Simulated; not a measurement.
# SiC (P6_3mc): Mg_Si, q = +1, part 2 of 2

Aim: the structure, spin and electronic states of Mg_Si in SiC (P6_3mc) with charge +1. The model is a cell of 108 host atoms with 1 Si taken out and 1 Mg put in.

Plane-wave PAW DFT, r2SCAN; relaxation and single points of a defect supercell at fixed charge in a uniform background.

So far: The starting structure; Relaxing the atoms, r2SCAN.

**3. Levels and charges at this geometry**

Level of this step: plane-wave PAW DFT, r2SCAN; single point of a charged defect supercell on the structure relaxed with r2SCAN; PAW set soft_1.

Defect states can disperse in a cell of this size, so the energy is taken again at a 2×2×2 shifted mesh, on the relaxed structure. This run also reports how far each state near the gap is spread, and the spin density at the nuclei.

The sampling is now a 2×2×2 shifted mesh.

qp1_M1.point/input.yaml reads:

```yaml
crystal:
  checkpoint: "../qp1_M1.relax.run"
  host: checkpoint
total_charge: 1
basis:
  ecutwfc: 500
  xc_grid: 2
hamiltonian:
  xc: r2scan
  pseudopotentials: { kind: paw, paw: { folder: soft_1 } }
kpoints:
  mp_grid: { grid: [2, 2, 2], shift: [0.5, 0.5, 0.5] }
magnetization:
  spin_polarized: true
  initial_magnetization: 1
  spin_locking: { lock_magnetization: hard }
scf:
  occupations: { method: fermi_dirac, width: 0.01 }
  max_iter: 80
output:
  forces: true
  eigenvalues: true
  charged_corrections:
    epsilon: [7.09, 7.09, 7.35]
    static_epsilon: [10.43, 10.43, 10.95]
    defect_position: [0.666667, 0.666667, 0.499722]
  eigenstates: { localisation: true }
  populations: true
  efg: {}
checkpoint:
  read: "../qp1_M1.relax.run"
  write: "../qp1_M1.point.run"
  compress: false
  write_wavefunctions: false
  write_every: 100000
```

On the command line:

```bash
> dft run input.yaml --threads 4 --pin off --max-ram 15073MiB --backend cpu --events-out ev --progress --plain --runs-dir out
```

Numbers of over 12 decimals in the logs are rounded to 6 here.

The log of the run:

```text
[...]
crystal.checkpoint: the structure is that of <dir>, a `relax` run, at its step 7: its result, under r2scan at a charge of 1 e; 108 atoms read, 0 with a starting moment; crystal.structure_sha256 for this input is
[...]
Crystal: 108 atoms, lattice volume = 1116.095 Å³
Basis set: ecut = 500 eV, 28399 PW (Γ), exchange–correlation on 144×144×240 points (8 copies of the dense FFT grid, shifted against one another)
Bands: 327, of which v1, the nominal top of the filled ones, is band 219 counted from 1 (218 counted from 0)
Symmetry: 1 space group operations
[...]
k-points: 4 of 8 (time reversal used)
[...]
Stability of the state it starts from, as read at its close in the collinear treatment: not read, because the mixer in use, unlike msr1, does not test its closes by its own steps (another_mixer); its run was given moments
Starting moments: Σ|m| = 1 μB on 108 of 108 sites; this step starts from the density that it was given
[...]
SCF iter  12: F=-49424.192818 eV  HF=-49424.192818 eV  |F-HF|=8.45e-9  |Δ(HF+E_count)|=   3.13e-8  Δρ=7.45e-7 (↑7.36e-7 ↓7.45e-7)  dr2=1.55e-8  dr2_τ=1.26e-10  dr2_m=4.62e-10  M=1.000 μB ∫|m|=2.483 μB  ethr=1.99e-11  ⟨swp⟩=3.9  Hψ=6292  notcnv=0
SCF 1 converged in 12 iterations: F = -49424.192818 eV  dr2 = 1.55e-8
[...]
this state was not tested for a lower state beside it, because the mixer in use, unlike msr1, does not test its closes by its own steps (another_mixer; see scf.mixing.algorithm and scf.lower_state_search)
SCF converged after 12 iterations
Magnetization: 1.0000 μB (219.0000 up, 218.0000 down)
Absolute magnetization: 2.4893 μB (∫|ρ↑−ρ↓|, with the PAW one-centre terms)
[...]
Per-site moments (μB) at R_I (Å): [(2.015306749683464e-5, 0.775297), (-0.000252039, 0.776121), (8.665271492796112e-5, 0.775717), [... 105 left out ...]
Free energy (F): -49424.192818 eV
[...]
Internal energy: -49424.192814 eV  (E = F + TS)
E sigma→0 (E₀):  -49424.192816 eV
Entropy (-TS):   -0.000003 eV (-0.000 meV/atom)
Fermi energy:    9.432202 (↑ 9.409536, ↓ 9.455695) eV
[...]
--- Forces (eV/Å), atoms counted from 1 ---
  atom   1  Si     0.04242811    -0.01889099     0.03552701
  atom   2  Si    -0.01878504     0.01239783     0.00403426
  [... 26 atoms left out ...]
  atom  29  Si     0.14670844     0.15909560     0.07266714
  [... 23 atoms left out ...]
  atom  53  Si    -0.26281145     0.21585457    -0.22437806
  [... 5 atoms left out ...]
  atom  59  C      0.15618244    -0.12268536     0.14633986
  [... 5 atoms left out ...]
  atom  65  Si     0.03145118     0.21355323     0.14282554
  [... 5 atoms left out ...]
  atom  71  C      0.02360581    -0.05284579    -0.09178080
  [... 5 atoms left out ...]
  atom  77  Si    -0.08847855    -0.09572273     0.10553234
  [... 11 atoms left out ...]
  atom  89  Si     0.04247938    -0.13443643    -0.00258154
  [... 11 atoms left out ...]
  atom 101  Mg    -0.12103141     0.14071134    -0.03975486
  [... 2 atoms left out ...]
  atom 104  C     -0.00611527     0.00739500    -0.06549692
  [... 2 atoms left out ...]
  atom 107  C      0.12817536    -0.18626110     0.09723013
  [... 1 atom left out ...]
  max |Σ_I F_I| component: 5.77e-2 eV/Å
--- PAW observables at the nuclei: V_zz in 10²¹ V/m², potentials from the cell's mean, atoms counted from 1 ---
  [... 56 lines on atoms farther from the defect left out ...]
  atom  29  Si V_zz =    +1.505946   η = 0.4503   by run symmetry: allowed
            electrostatic potential = -1361.358223 V   contact ρ = 12850.767159 e/Å³   contact ρ_s (e/Å³): all electrons +0.176415, valence +0.165015
  [... 46 lines on atoms farther from the defect left out ...]
  atom  53  Si V_zz =    -1.101207   η = 0.3768   by run symmetry: allowed
[...]
atom  59  C  V_zz =    +1.528394   η = 0.0509   by run symmetry: allowed
[...]
atom  65  Si V_zz =    +1.428343   η = 0.5555   by run symmetry: allowed
[...]
atom  71  C  V_zz =    +1.888994   η = 0.0143   by run symmetry: allowed
[...]
atom  77  Si V_zz =    +1.202413   η = 0.7841   by run symmetry: allowed
[...]
atom  89  Si V_zz =    -1.110677   η = 0.9766   by run symmetry: allowed
[...]
atom 101  Mg V_zz =    -0.286178   η = 0.8005   by run symmetry: allowed
[...]
atom 104  C  V_zz =    +2.078745   η = 0.0124   by run symmetry: allowed
[...]
atom 107  C  V_zz =    +2.378963   η = 0.0078   by run symmetry: allowed
[...]
F Makov-Payne    = n/a  (the rows are of the electrons' constant alone; dft place-levels tells what screens the charge)
[...]
--- Band table (eV; the first three rows and the last of 8) ---
[...]
[... further k-points left out ...]
--- Löwdin populations: 108 sites ---
  site symbol       q [e]    m [muB]
     0     Si      2.9250    -0.0002
     1     Si      2.9262    -0.0006
  [... 26 atoms left out ...]
    28     Si      2.9612     0.0224
  [... 23 atoms left out ...]
    52     Si      2.9511    -0.0179
  [... 5 atoms left out ...]
    58      C      5.0550     0.3418
  [... 5 atoms left out ...]
    64     Si      2.9564    -0.0185
  [... 5 atoms left out ...]
    70      C      5.0259     0.3294
  [... 5 atoms left out ...]
    76     Si      2.9589    -0.0127
  [... 11 atoms left out ...]
    88     Si      2.9585    -0.0136
  [... 11 atoms left out ...]
   100     Mg      8.4588    -0.0114
  [... 2 atoms left out ...]
   103      C      5.0217     0.4725
  [... 2 atoms left out ...]
   106      C      5.0015    -0.4467
  [... 1 atom left out ...]
  spilling = 0.010041 (of n_electrons = 437.000000)
```

Elapsed: 8 min, on 4 threads of Intel Xeon Platinum 8259CL at 2.50GHz (Skylake/Cascade Lake), shared host; peak memory 9.2 GiB.

Under r2SCAN at a 2×2×2 shifted mesh the largest force component on this structure is 0.33 eV/Å, so it isn't at rest in these settings.

States next to the filling edge at the first k-point, on the run's own zero (eigenstates.tsv). The participation number counts the atoms that a state is spread over, of 108; bands count from 0.

```
spin  band  energy (eV)  occupation  participation  largest share on  share
down   212        8.667        1.00           67.9               C59   0.03
down   213        8.719        1.00           63.5              C107   0.04
down   214        8.817        1.00           74.2               C82   0.03
down   215        8.927        1.00           66.6               C31   0.03
down   216        8.956        1.00           70.8               C59   0.04
down   217        9.067        1.00           72.7               C48   0.03
down   218        9.612        0.00           14.6               C59   0.14
down   219        9.777        0.00           11.2              C104   0.19
down   220       12.271        0.00          100.5              Si64   0.02
down   221       12.295        0.00          100.7              Si87   0.02
down   222       12.563        0.00           97.0              Si15   0.02
  up   213        8.709        1.00           61.3               C59   0.06
  up   214        8.751        1.00           70.0               C56   0.03
  up   215        8.887        1.00           72.2               C31   0.03
  up   216        8.942        1.00           67.3              C103   0.03
  up   217        9.050        1.00           49.4               C59   0.06
  up   218        9.133        1.00           63.5              C104   0.05
  up   219        9.517        0.00            7.9              C107   0.31
  up   220       12.266        0.00          100.4              Si64   0.02
  up   221       12.277        0.00          100.7              Si87   0.02
  up   222       12.557        0.00           97.2              Si75   0.02
  up   223       12.565        0.00           96.8              Si87   0.02
```

Under r2SCAN at the first k-point of a 2×2×2 shifted mesh, the highest filled state is spin up, spread over 63 of 108 atoms, and the lowest empty one, 0.38 eV above it, is spin up, spread over 8 of 108 atoms.

Löwdin populations of the atoms near the centre, and their excess over far atoms of the same element, which can also hold differences between inequivalent host sites (the log counts sites from 0):

```
 atom  distance from the centre (Å)  electrons  excess
Mg101                          0.01      8.459       -
  C59                          2.08      5.055   0.083
  C71                          2.11      5.026   0.054
 C104                          2.12      5.022   0.050
 C107                          2.13      5.001   0.030
 Si89                          3.08      2.958   0.025
 Si29                          3.09      2.961   0.028
 Si53                          3.09      2.951   0.018
```

The largest moments in the atoms' spheres: C104 0.25, C107 -0.23, C59 0.18, C71 0.17, C47 0.07, C106 0.04 μB.

From the caveats of place-levels on the r2SCAN run of this state at a 2×2×2 shifted mesh, each cut to its opening words:

- charge +1 (1 μB): the host's ions (past the first shell or, of a walk that freed a part, those that it held) aren't shown at rest: they stand up to 0.041 Å off their sites, 1.40 [...]
- charge +1 (1 μB): flagged: stability check not made

**4. Summary of results**

```yaml
charge: +1
total_moment: 1.00 μB, locked in the input
energy_over_the_lowest_state_of_this_charge_uncorrected: 0.05 eV
energy_gained_in_the_first_finished_relaxation_of_this_state_as_set_up: 5.71 eV, from the randomly displaced start
largest_displacement_from_the_ideal_sites: 0.24 Å
neighbours_of_mg101: C 2.09, C 2.11, C 2.12, C 2.12, Si 3.07, Si 3.08, Si 3.09, Si 3.10, Si 3.10, Si 3.11, Si 3.11, Si 3.12, Si 3.12, Si 3.12 Å
move_of_mg101_off_its_site: 0.02 Å
highest_filled_state_at_the_first_k_point: spin up, spread over 63 of 108 atoms
lowest_empty_state_at_the_first_k_point: 0.38 eV above it, spin up, spread over 8 of 108 atoms
largest_moment_in_an_atom_s_sphere: 0.25 μB on C104; 1 other comes within a tenth of that
```

In words: At charge +1 the cell relaxes by 5.71 eV from its start (a figure that depends in part on that start) in its first finished relaxation; after the last one (r2SCAN) atoms stand up to 0.24 Å from the ideal sites; at the first k-point the highest filled state is spread over 63 of 108 atoms and the lowest empty one lies 0.38 eV above it. place-levels (r2SCAN) holds charge +1 at 3 μB (lowest) and 1 μB (0.05 eV over the lowest), and puts (+1/0) at 0.00 eV (with band filling) above the valence top, with a gap of 2.37 eV. Another run of this charge, with another spin or start, lies 0.05 eV lower under r2SCAN at a 2×2×2 shifted mesh, a margin that sampling or further relaxation can turn. The energy fell by 5.713 eV from the randomly displaced start; against the sites as typed, C107 ends farthest off, by 0.24 Å, once the mean shift is taken out. Limits: r2SCAN makes the gap too small and tends to spread out bound carriers; force components of up to 0.33 eV/Å remain in a run at the final settings.

[Logs are printed without paths, hosts, clocks, repeated set-up lines and the standing remarks that a program may print on its own settings, such as how far it seeks lower states.]

[Hosts, paths, dates, database ids (printed as entryN), source tags and the programs' standing remarks are cut or masked in the printed files.]

[A defect's name tells the site on which it was built; relaxed atoms can leave that site.]

[For some hosts the program warned that the k-mesh of the response run may be too coarse for force constants and the static dielectric constant; such warnings are not shown here.]
